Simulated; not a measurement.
# Polarisability and absorbance of two-dimensional CdBr2 (model structure)

A sheet has no bulk dielectric constant, so the results for CdBr2 (model structure) are given per area. The structure is a model built here, which may or may not match a known phase.

Calculated with an electronic-structure code; DFT, PBE, plane-wave PAW, default files, scalar-relativistic, independent-particle optical response without local fields.

## Step 1: The structure

The cell holds 3 atoms: 1 Cd and 2 Br. Its edges and angles: a = 3.998 Å, b = 3.998 Å, c = 30.090 Å, α = 90.0°, β = 90.0°, γ = 60.0°. All I replaced by Br in a single layer of CdI2. Vacuum lies along c. The height across the vacuum is the one that the program set for its solve, not the one typed.

## Step 2: Relaxation

The structure was built or cut out here, so it is relaxed before any spectrum is computed.

This step: DFT, PBE, plane-wave PAW, default files, scalar-relativistic, relaxation.

File input.yaml:

```yaml
crystal:
  lattice:
    - [3.99828794, 0.0, 0.0]
    - [1.99914397, 3.46261893, 0.0]
    - [0.0, 0.0, 19.42214369]
  atoms:
    - { symbol: Cd, position: [0.0, 0.0, 0.49998679] }
    - { symbol: Br, position: [0.66666667, 0.66666667, 0.41904076] }
    - { symbol: Br, position: [0.33333333, 0.33333333, 0.58095924] }
  periodic: [true, true, false]
kpoints:
  mp_grid: { grid: [8, 8, 1] }
scf:
  occupations: { method: fermi_dirac, width: 0.05 }
hamiltonian:
  xc: pbe
  pseudopotentials: { kind: paw }
output:
  forces: true
  stress: true
relax:
  f_tol: 0.02
  max_steps: 50
  cell: {}
```

Run with:

```
$ dft run input.yaml --threads 4 --pin off --max-ram 8192MiB --backend cpu --events-out ev --progress --plain --runs-dir out
```

Numbers of over 12 decimals in the logs are rounded to 6 here.

The log of the run:

```text
Warning: crystal.periodic: the lattice vector that does not repeat stood 0.000° off the slab's normal, 19.422 Å along it as the deck builds it. The run solves the slab on a vector along the normal, 30.090 Å long, with every atom where it was (on the deck's vector they left 16.28 Å outside them, and the widest stretch free of ions among them is 1.57 Å). A fractional position that the run reports is one of the run's ce [...]
Warning: the atoms were moved onto the symmetric positions of the space group found under crystal.symmetry.tolerance 1.0e-5 (fractional; no operation is sought that the atoms, as they stand in a round, miss by more than twice it, and no atom is moved by as much as it), and the run uses the moved positions. Before a round's move an operation carried an atom to 3.42e-4 Å from where it should land, the largest such dist [...]
crystal.periodic: the lattice vector that does not repeat stood 0.000° off the slab's normal, 19.422 Å along it as the deck builds it. The run solves the slab on a vector along the normal, 30.090 Å long, with every atom where it was (on the deck's vector they left 16.28 Å outside them, and the widest stretch free of ions among them is 1.57 Å). A fractional position that the run reports is one of the run's cell, which [...]
Engine: dft, x86_64-unknown-linux-gnu
Pseudopotentials: kind: paw
Pseudopotential: Cd, paw, valence charge 20, recommended cutoff 420 eV (normal), Cd.paw
Pseudopotential: Br, paw, valence charge 7, recommended cutoff 420 eV (normal), Br.paw
Functional definition: PBE
  parameter kappa = 0.804
  parameter beta = 0.066725
  exchange = pbe_x(kappa = kappa, mu = beta*pi^2/3)
  correlation = pbe_c(beta = beta)
Crystal: 3 atoms, lattice volume = 416.577 Å³
Basis set: ecut = 420 eV, 8213 PW (Γ), exchange–correlation on 54×54×432 points (8 copies of the dense FFT grid, shifted against one another)
Bands: 21, of which v1, the nominal top of the filled ones, is band 17 counted from 1 (16 counted from 0)
Symmetry: 12 space group operations
Space group: P-3m1 (ITA 164), of the structure as read, at distance tolerance 7.5e-5 Å
k-points: 10 of 64
Non-local potential: Cd, projectors of the file, l = 0: 3, l = 1: 2, l = 2: 2, l = 3: 1
Non-local potential: Br, projectors of the file, l = 0: 2, l = 1: 2, l = 2: 2
PAW form: soft (Blöchl's): semilocal exchange-correlation on the pseudo side does not see the compensation charge
PAW one-centre angular grid: Cd, 590 points (default); XC on 64 Gauss nodes
PAW one-centre angular grid: Br, 110 points (default); XC on 64 Gauss nodes
Initial density: superposition of atomic densities (neutral atoms: chi_scale 0, normalization atom), corrected by the library's trained network
Initial wavefunctions: pseudopotential atomic-orbital guess
Functional: x = pbe(κ = 0.804, μ = 0.219515), c = pbe(β = 0.066725)
SCF iter   1: F=—  HF=-13823.452922 eV  |F-HF|=—  |Δ(HF+E_count)|=         —  Δρ=2.91e-4  dr2=3.31e-4  ethr=1.77e-3  ⟨swp⟩=15.9  Hψ=1779  notcnv=0
preconditioner: auto → none  [insulator: Δε(μ)=3.317 eV  Ē_g=11.816 eV  σ=0.050 eV  W_gap=1.00  n_scr=16 (ndim 8)  ℏωp=9.3 eV  f_vac=0.773  D(μ)=0.00/eV (n_scr^D=0)  ε∞_Penn≈1.6]
SCF iter   2: F=—  HF=-13823.455429 eV  |F-HF|=—  |Δ(HF+E_count)|=   2.51e-3  Δρ=2.09e-4  dr2=1.94e-4  ethr=9.73e-7  ⟨swp⟩=5.2  Hψ=905  notcnv=0
SCF iter   3: F=—  HF=-13823.455535 eV  |F-HF|=—  |Δ(HF+E_count)|=   1.06e-4  Δρ=7.35e-5  dr2=3.32e-5  ethr=5.71e-7  ⟨swp⟩=2.4  Hψ=378  notcnv=0
SCF iter   4: F=—  HF=-13823.455706 eV  |F-HF|=—  |Δ(HF+E_count)|=   1.71e-4  Δρ=3.67e-5  dr2=3.25e-6  ethr=9.78e-8  ⟨swp⟩=3.2  Hψ=427  notcnv=0
SCF iter   5: F=—  HF=-13823.455710 eV  |F-HF|=—  |Δ(HF+E_count)|=   4.49e-6  Δρ=1.07e-5  dr2=5.01e-7  ethr=9.57e-9  ⟨swp⟩=2.7  Hψ=417  notcnv=0
SCF iter   6: F=-13823.455712 eV  HF=-13823.455712 eV  |F-HF|=8.42e-8  |Δ(HF+E_count)|=   1.83e-6  Δρ=2.23e-6  dr2=1.51e-8  ethr=2.94e-10  ⟨swp⟩=7.6  Hψ=981  notcnv=0
SCF 1 converged in 6 iterations: F = -13823.455712 eV  dr2 = 1.51e-8
  greatest PAW one-centre occupation: 1.000 electrons in one spin orbital (limit 2), on the Cd atom at site 0 (counted from 0), in its partial waves of l = 0
relax step   1: F+E_penalty+E_count = -13823.45571204 eV  Δ(F+E_penalty+E_count) = +0.000e0 eV  max|allowed force component| = 1.359e-1 eV/Å  Δτ_max = 0.0000 Å  P = +0.905 N/m  Ω = 416.577 Å³  fix = [c, alpha, beta]  reactions: c +0.000 N/m  (6 SCF iters, dr2 threshold 1.00e-7 eV, accepted)
Crystal: 3 atoms, lattice volume = 422.272 Å³
Basis set: ecut = 420 eV, 8309 PW (Γ), exchange–correlation on 54×54×432 points (8 copies of the dense FFT grid, shifted against one another)
Initial density: handed on by an earlier stage of this run
Initial wavefunctions: those handed on with the density
iter 1 solved again at ethr=3.82e-6 eV; its pass at ethr=3.10e-3 eV (dr2=1.30e-3 eV) is discarded
SCF iter   1: F=—  HF=-13823.462853 eV  |F-HF|=—  |Δ(HF+E_count)|=         —  Δρ=3.52e-4  dr2=1.19e-3  ethr=3.82e-6  ⟨swp⟩=4.2  Hψ=1563  notcnv=0
preconditioner: auto → none  [insulator: Δε(μ)=3.220 eV  Ē_g=11.685 eV  σ=0.050 eV  W_gap=1.00  n_scr=16 (ndim 8)  ℏωp=9.2 eV  f_vac=0.772  D(μ)=0.00/eV (n_scr^D=0)  ε∞_Penn≈1.6]
SCF iter   2: F=—  HF=-13823.462633 eV  |F-HF|=—  |Δ(HF+E_count)|=   2.20e-4  Δρ=1.85e-4  dr2=3.12e-4  ethr=3.49e-6  ⟨swp⟩=2.0  Hψ=269  notcnv=0
SCF iter   3: F=—  HF=-13823.462564 eV  |F-HF|=—  |Δ(HF+E_count)|=   6.94e-5  Δρ=9.56e-5  dr2=3.08e-5  ethr=9.17e-7  ⟨swp⟩=2.3  Hψ=291  notcnv=0
SCF iter   4: F=—  HF=-13823.462702 eV  |F-HF|=—  |Δ(HF+E_count)|=   1.38e-4  Δρ=2.53e-5  dr2=1.69e-6  ethr=9.07e-8  ⟨swp⟩=2.3  Hψ=344  notcnv=0
SCF iter   5: F=—  HF=-13823.462703 eV  |F-HF|=—  |Δ(HF+E_count)|=   9.93e-7  Δρ=1.08e-5  dr2=3.79e-7  ethr=8.82e-10  ⟨swp⟩=7.1  Hψ=1092  notcnv=0
SCF iter   6: F=-13823.462703 eV  HF=-13823.462703 eV  |F-HF|=4.05e-9  |Δ(HF+E_count)|=   6.31e-8  Δρ=1.31e-6  dr2=6.36e-9  ethr=8.82e-10  ⟨swp⟩=5.0  Hψ=773  notcnv=0
SCF 2 converged in 6 iterations: F = -13823.462703 eV  dr2 = 6.36e-9
relax step   2: F+E_penalty+E_count = -13823.46270253 eV  Δ(F+E_penalty+E_count) = -6.990e-3 eV  max|allowed force component| = 9.338e-2 eV/Å  Δτ_max = 0.0304 Å  P = +0.133 N/m  Ω = 422.272 Å³  energy of the carried Pulay correction = -2.027e-4 eV  fix = [c, alpha, beta]  reactions: c +0.000 N/m  (6 SCF iters, dr2 threshold 3.00e-7 eV, accepted)
Crystal: 3 atoms, lattice volume = 426.323 Å³
Basis set: ecut = 420 eV, 8357 PW (Γ), exchange–correlation on 54×54×432 points (8 copies of the dense FFT grid, shifted against one another)
iter 1 solved again at ethr=1.40e-6 eV; its pass at ethr=3.10e-3 eV (dr2=4.75e-4 eV) is discarded
SCF iter   1: F=—  HF=-13823.466347 eV  |F-HF|=—  |Δ(HF+E_count)|=         —  Δρ=3.04e-4  dr2=6.86e-4  ethr=1.40e-6  ⟨swp⟩=4.0  Hψ=1554  notcnv=0
preconditioner: auto → none  [insulator: Δε(μ)=3.228 eV  Ē_g=11.713 eV  σ=0.050 eV  W_gap=1.00  n_scr=16 (ndim 8)  ℏωp=9.2 eV  f_vac=0.773  D(μ)=0.00/eV (n_scr^D=0)  ε∞_Penn≈1.6]
SCF iter   2: F=—  HF=-13823.466207 eV  |F-HF|=—  |Δ(HF+E_count)|=   1.40e-4  Δρ=1.40e-4  dr2=1.46e-4  ethr=1.40e-6  ⟨swp⟩=2.1  Hψ=292  notcnv=0
SCF iter   3: F=—  HF=-13823.466274 eV  |F-HF|=—  |Δ(HF+E_count)|=   6.73e-5  Δρ=7.19e-5  dr2=2.83e-5  ethr=4.29e-7  ⟨swp⟩=3.0  Hψ=360  notcnv=0
SCF iter   4: F=—  HF=-13823.466271 eV  |F-HF|=—  |Δ(HF+E_count)|=   3.30e-6  Δρ=2.75e-5  dr2=3.38e-6  ethr=8.34e-8  ⟨swp⟩=2.5  Hψ=335  notcnv=0
SCF iter   5: F=-13823.466271 eV  HF=-13823.466271 eV  |F-HF|=9.64e-8  |Δ(HF+E_count)|=   4.78e-8  Δρ=8.15e-6  dr2=2.32e-7  ethr=8.82e-10  ⟨swp⟩=5.4  Hψ=1207  notcnv=0
SCF 3 converged in 5 iterations: F = -13823.466271 eV  dr2 = 2.32e-7
relax step   3: F+E_penalty+E_count = -13823.46627098 eV  Δ(F+E_penalty+E_count) = -3.568e-3 eV  max|allowed force component| = 2.370e-2 eV/Å  Δτ_max = 0.0230 Å  P = +0.111 N/m  Ω = 426.323 Å³  energy of the carried Pulay correction = -3.443e-4 eV  fix = [c, alpha, beta]  reactions: c +0.000 N/m  (5 SCF iters, dr2 threshold 3.00e-7 eV, accepted)
[...]
relax step   4: F+E_penalty+E_count = -13823.46691658 eV  Δ(F+E_penalty+E_count) = -6.456e-4 eV  max|allowed force component| = 1.942e-3 eV/Å  Δτ_max = 0.0134 Å  P = +0.017 N/m  Ω = 429.973 Å³  energy of the carried Pulay correction = -4.698e-4 eV  fix = [c, alpha, beta]  reactions: c +0.000 N/m  (5 SCF iters, dr2 threshold 3.51e-8 eV, accepted)
Basis set: ecut = 420 eV, 8381 PW (Γ), exchange–correlation on 60×60×432 points (8 copies of the dense FFT grid, shifted against one another)
Initial wavefunctions: pseudopotential atomic-orbital guess (no wavefunctions were taken with the density)
iter 1 solved again at ethr=3.42e-6 eV; its pass at ethr=3.10e-3 eV (dr2=1.16e-3 eV) is discarded
SCF iter   1: F=—  HF=-13823.467250 eV  |F-HF|=—  |Δ(HF+E_count)|=         —  Δρ=2.34e-5  dr2=4.02e-7  ethr=3.42e-6  ⟨swp⟩=4.2  Hψ=2455  notcnv=0
eigensolver tolerance schedule: the retry pair's looser diagonalisation over-reported the residual by 2896.52 of it (diagonalisation noise at an unbounded share of the residual, at the tolerance the schedule requests for it); recorded, not acted on — ethr = c·dr2/N_el stays at c = 1.0e-1
preconditioner: auto → Resta (q_TF=auto, 1.787 Å⁻¹)  ε∞=1.6  [insulator: Δε(μ)=3.239 eV  Ē_g=11.709 eV  σ=0.050 eV  W_gap=1.00  n_scr=22 (ndim 8)  ℏωp=9.1 eV  f_vac=0.774  D(μ)=0.00/eV (n_scr^D=0)  ε∞_Penn≈1.6  vacuum switching on, ρ_ref=9.9e-3 e/Å³]
SCF iter   2: F=—  HF=-13823.467342 eV  |F-HF|=—  |Δ(HF+E_count)|=   9.16e-5  Δρ=1.09e-5  dr2=1.40e-7  ethr=1.18e-9  ⟨swp⟩=4.7  Hψ=705  notcnv=0
SCF iter   3: F=—  HF=-13823.467344 eV  |F-HF|=—  |Δ(HF+E_count)|=   1.57e-6  Δρ=4.15e-6  dr2=2.08e-8  ethr=4.11e-10  ⟨swp⟩=2.3  Hψ=335  notcnv=0
SCF iter   4: F=—  HF=-13823.467344 eV  |F-HF|=—  |Δ(HF+E_count)|=   3.97e-7  Δρ=5.01e-7  dr2=1.09e-9  ethr=6.13e-11  ⟨swp⟩=3.0  Hψ=460  notcnv=0
SCF iter   5: F=—  HF=-13823.467344 eV  |F-HF|=—  |Δ(HF+E_count)|=   1.39e-8  Δρ=1.90e-7  dr2=7.22e-11  ethr=3.19e-12  ⟨swp⟩=3.0  Hψ=376  notcnv=0
SCF iter   6: F=-13823.467344 eV  HF=-13823.467344 eV  |F-HF|=5.75e-10  |Δ(HF+E_count)|=   2.95e-9  Δρ=5.30e-8  dr2=8.16e-12  ethr=1.00e-12  ⟨swp⟩=9.6  Hψ=1341  notcnv=0
SCF 5 converged in 6 iterations: F = -13823.467344 eV  dr2 = 8.16e-12
relax step   5: F+E_penalty+E_count = -13823.46734392 eV  Δ(F+E_penalty+E_count) = -4.273e-4 eV  max|allowed force component| = 1.895e-3 eV/Å  Δτ_max = 0.0000 Å  P = +0.014 N/m  Ω = 429.973 Å³  fix = [c, alpha, beta]  reactions: c +0.000 N/m  stress off target by 1.38e-2 N/m on what of the cell is left free  SCF on the basis re-selected at this cell (its energy is not comparable with the rows above)  (6 SCF iters)
basis re-selected at this cell: Δ(F+E_penalty+E_count) = -4.273e-4 eV, ΔP = -0.003 N/m vs the last step (what re-selecting the basis moved, of the pressure what is left beyond the Pulay correction that the steps carried, after the strain that the cell walked since its last selection, with what the two solves' SCF thresholds leave and, on support functions, any second-order correction that the steps lacked; it is no measure of the basis error at this ecutwfc). The dense FFT grid was sized anew with the basis: this SCF ran on 30×30×216 points, the steps before it on 27×27×216, so part of this shift can come from that change (see relax.cell in the input reference). [rest of the remark cut]
SCF converged after 6 iterations
Free energy (F): -13823.467344 eV
Harris-Foulkes:  -13823.467344 eV  (|F-HF|=5.75e-10)
Internal energy: -13823.467344 eV  (E = F + TS)
E sigma→0 (E₀):  -13823.467344 eV
Fermi energy:    -5.617354 eV
--- Per-component energies (eV) ---
  E_band       = -953.477402
  E_kinetic    = 769.790031
  E_local      = -49862.800452  (includes V_loc(G=0)·N_el)
  E_nonlocal   = 175.553697
  E_hartree    = 24478.223473
  E_xc         = -703.882736
  E_vxc        = -426.334881  (∫ρ·V_xc dr)
  E_paw        = -8578.367841  (= ΣΔE_a)
  E_vpaw       = -566.132597  (= ΣTr[D̂ρ^β])
  E_aug_tail   = 0.000014  (compensation charges beyond the density's cutoff)
  E_ewald      = 19898.016471
  E_smearing   = -0.000000  (= −TS)
  E_closure    = 0.000000  (closes the sum)
  Σ components = -13823.467344   (vs F -13823.467344, Δ=0.00e0)
--- Forces (eV/Å), atoms counted from 1 ---
  atom   1  Cd     0.00000000     0.00000000     0.00000000
  atom   2  Br     0.00000000    -0.00000000    -0.00189491
  atom   3  Br    -0.00000000     0.00000000     0.00189491
  max |Σ_I F_I| component: 7.40e-17 eV/Å
--- 2D stress c σ (N/m, compression-positive) ---
        0.013843       0.000000      -0.000000
        0.000000       0.013843       0.000000
       -0.000000       0.000000       0.000000
  P = ½ c Tr σ = 0.0138 N/m
--- Relaxed structure (4 steps of the walk, 4 accepted, 1 SCFs on fresh bases) ---
  F+E_penalty+E_count = -13823.46734392 eV   max|allowed force component| = 1.895e-3 eV/Å   (the final SCF, on the basis selected at the relaxed cell)
  cell:  # Å, volume = 429.9727 Å³
    - [4.062065, 0, 0]
    - [2.031032, 3.517851, 0]
    - [0, 0, 30.089608]
  atoms:
    - { symbol: Cd, position: [0, 0, 0.322736] }
    - { symbol: Br, position: [0.666667, 0.666667, 0.270673] }
    - { symbol: Br, position: [0.333333, 0.333333, 0.374798] }
```

The job ended after 14 s (4 threads of AMD EPYC 7R13 (Zen 3), shared host; peak memory 0.78 GiB).

With the open boundary the program solves in a cell lengthened to 30.1 Å along the normal; volumes below are of that cell.

Step by step:

| step | energy less that of the first step (eV) | largest force component (eV/Å) | volume (Å³) |
| --- | --- | --- | --- |
| 1 | 0.0000 | 0.1359 | 416.58 |
| 2 | -0.0070 | 0.0934 | 422.27 |
| 3 | -0.0106 | 0.0237 | 426.32 |
| 4 | -0.0112 | 0.0019 | 429.97 |
| 5* | -0.0116 | 0.0019 | 429.97 |

Relaxation steps marked * repeat the geometry before them on a plane-wave basis chosen anew for their cell, so energy and pressure can jump there.

The run keeps the 12 symmetry operations that it works with, so distortions that break them were not tested.

| cell as run | before | after | change |
| --- | --- | --- | --- |
| a (Å) | 3.998 | 4.062 | +1.6 % |
| b (Å) | 3.998 | 4.062 | +1.6 % |

Final coordinates:

```cif
data_structure
_symmetry_space_group_name_H-M 'P 1'
_symmetry_Int_Tables_number 1
_cell_length_a 4.0621
_cell_length_b 4.0621
_cell_length_c 30.0896
_cell_angle_alpha 90.000
_cell_angle_beta 90.000
_cell_angle_gamma 60.000
_cell_volume 429.97
loop_
_atom_site_label
_atom_site_type_symbol
_atom_site_fract_x
_atom_site_fract_y
_atom_site_fract_z
_atom_site_occupancy
Cd1 Cd 0.00000 0.00000 0.32274 1
Br2 Br 0.66667 0.66667 0.27067 1
Br3 Br 0.33333 0.33333 0.37480 1
```

The relaxation ends with a largest force component of 0.0019 eV/Å.

## Step 3: Ground state and bands

The self-consistent density comes first; it also tells whether there is a gap, which decides the occupations and the need for a Drude term.

This step: DFT, PBE, plane-wave PAW, default files, scalar-relativistic, ground state.

The cell differs from the one that the last finished run ended in (c 30.090 → 18.130 Å).

File input.yaml:

```yaml
crystal:
  lattice:
    - [4.0620647407, 0.0, 0.0]
    - [2.0310323704, 3.5178512573, 0.0]
    - [0.0, 0.0, 18.13]
  atoms:
    - { symbol: Cd, position: [0.0, 0.0, 0.5] }
    - { symbol: Br, position: [0.6666666667, 0.6666666667, 0.4135944076] }
    - { symbol: Br, position: [0.3333333333, 0.3333333333, 0.5864055924] }
kpoints:
  mp_grid: { grid: [8, 8, 1] }
  band_path:
    path:
      - [0.0, 0.0, 0.0]
      - [0.0, -0.5, 0.0]
      - [0.33333333, -0.33333333, 0.0]
      - [0.0, 0.0, 0.0]
    npoints: 20
scf:
  occupations: { method: fermi_dirac, width: 0.05 }
  n_extra_bands: 7
hamiltonian:
  xc: pbe
  pseudopotentials: { kind: paw }
output:
  forces: true
  stress: true
  populations: true
  write_bands: true
```

The log of the run:

```text
[...]
Crystal: 3 atoms, lattice volume = 259.073 Å³
Basis set: ecut = 420 eV, 5053 PW (Γ), exchange–correlation on 60×60×250 points (8 copies of the dense FFT grid, shifted against one another)
Bands: 24, of which v1, the nominal top of the filled ones, is band 17 counted from 1 (16 counted from 0)
Symmetry: 12 space group operations
[...]
k-points: 10 of 64
[...]
SCF iter   1: F=—  HF=-13823.465753 eV  |F-HF|=—  |Δ(HF+E_count)|=         —  Δρ=3.59e-4  dr2=4.89e-4  ethr=1.77e-3  ⟨swp⟩=9.2  Hψ=1461  notcnv=0  defer=5
[...]
SCF iter   8: F=-13823.467344 eV  HF=-13823.467344 eV  |F-HF|=1.70e-9  |Δ(HF+E_count)|=   4.17e-8  Δρ=5.65e-7  dr2=2.67e-9  ethr=2.94e-10  ⟨swp⟩=12.2  Hψ=1121  notcnv=0
SCF 1 converged in 8 iterations: F = -13823.467344 eV  dr2 = 2.67e-9
[...]
NSCF: frozen V_eff on 61 k-points
SCF converged after 8 iterations
Free energy (F): -13823.467344 eV
[...]
Internal energy: -13823.467344 eV  (E = F + TS)
E sigma→0 (E₀):  -13823.467344 eV
Fermi energy:    -1.813303 eV
[...]
--- Forces (eV/Å), atoms counted from 1 ---
  atom   1  Cd     0.00000000     0.00000000     0.00000000
  atom   2  Br     0.00000000     0.00000000    -0.00190637
  atom   3  Br    -0.00000000    -0.00000000     0.00190637
  max |Σ_I F_I| component: 7.40e-17 eV/Å
--- Stress (GPa, compression-positive) ---
        0.007662       0.000000      -0.000000
        0.000000       0.007662      -0.000000
       -0.000000      -0.000000       0.003585
  P = ⅓ Tr σ = 0.0063 GPa (0.063 kbar)
--- Band table (eV; the first three rows and the last of 10) ---
  k-point 0: bands = [... 13 lower, -3.8691, -3.8691, -3.4977, -3.4977, -0.2589, 1.8763, 3.4815, 3.5510, ... 3 higher]
  k-point 1: bands = [... 13 lower, -4.0278, -4.0174, -3.8305, -3.5012, 0.1486, 2.3960, 3.4502, 3.6994, ... 3 higher]
  k-point 2: bands = [... 13 lower, -4.4119, -4.3337, -3.8834, -3.5326, 0.6102, 2.7022, 3.9007, 4.1097, ... 3 higher]
  k-point 9: bands = [... 13 lower, -5.3682, -4.9909, -3.8955, -3.7563, 0.8074, 3.8348, 4.1802, 5.3002, ... 3 higher]
--- Löwdin populations: 3 sites ---
  site symbol       q [e]
     0     Cd     18.7470
     1     Br      7.5285
     2     Br      7.5285
  spilling = 0.005766 (of n_electrons = 34.000000)
```

It took 2.7 s on 4 threads; peak memory 0.64 GiB; 9.1 s of CPU time.

Read-outs, printed or worked out from the files:

| Property | Result |
| --- | --- |
| free energy | -13823.4673 eV |
| Fermi energy | -1.813 eV |
| gap by band count | 3.239 eV |
| electrons | 34 |
| symmetry operations | 12 |
| gap on the k-mesh | 3.239 eV |
| gap on the path | 3.239 eV |
| least direct gap on the path | 3.239 eV |

There is a gap, 3.24 eV on the path, so no carriers' term is needed.

Electronic bands along the path, in eV, zero at the Fermi level; v1 is the highest filled band, c1 the lowest empty one:

| point | v4 | v3 | v2 | v1 | c1 | c2 | c3 | c4 |
| --- | --- | --- | --- | --- | --- | --- | --- | --- |
| Γ | -2.06 | -2.06 | -1.68 | -1.68 | 1.55 | 3.69 | 5.29 | 5.36 |
| halfway | -2.60 | -2.52 | -2.07 | -1.72 | 2.42 | 4.52 | 5.71 | 5.92 |
| M | -2.92 | -2.89 | -1.91 | -1.78 | 2.09 | 4.51 | 6.52 | 6.54 |
| halfway | -3.30 | -2.98 | -2.03 | -1.90 | 2.43 | 5.17 | 6.27 | 6.81 |
| K | -3.67 | -3.34 | -2.02 | -2.02 | 2.67 | 5.87 | 5.87 | 7.28 |
| halfway | -3.10 | -2.40 | -2.05 | -1.90 | 2.57 | 5.16 | 5.34 | 6.14 |
| Γ | -2.06 | -2.06 | -1.68 | -1.68 | 1.55 | 3.69 | 5.29 | 5.36 |

[end of part 1 of 2]

[Logs are printed without paths, hosts, clocks, repeated set-up lines and the standing remarks that a program may print on its own settings, such as how far it seeks lower states.]

[Hosts, paths, dates, database ids (printed as entryN), source tags and the programs' standing remarks are cut or masked in the printed files.]
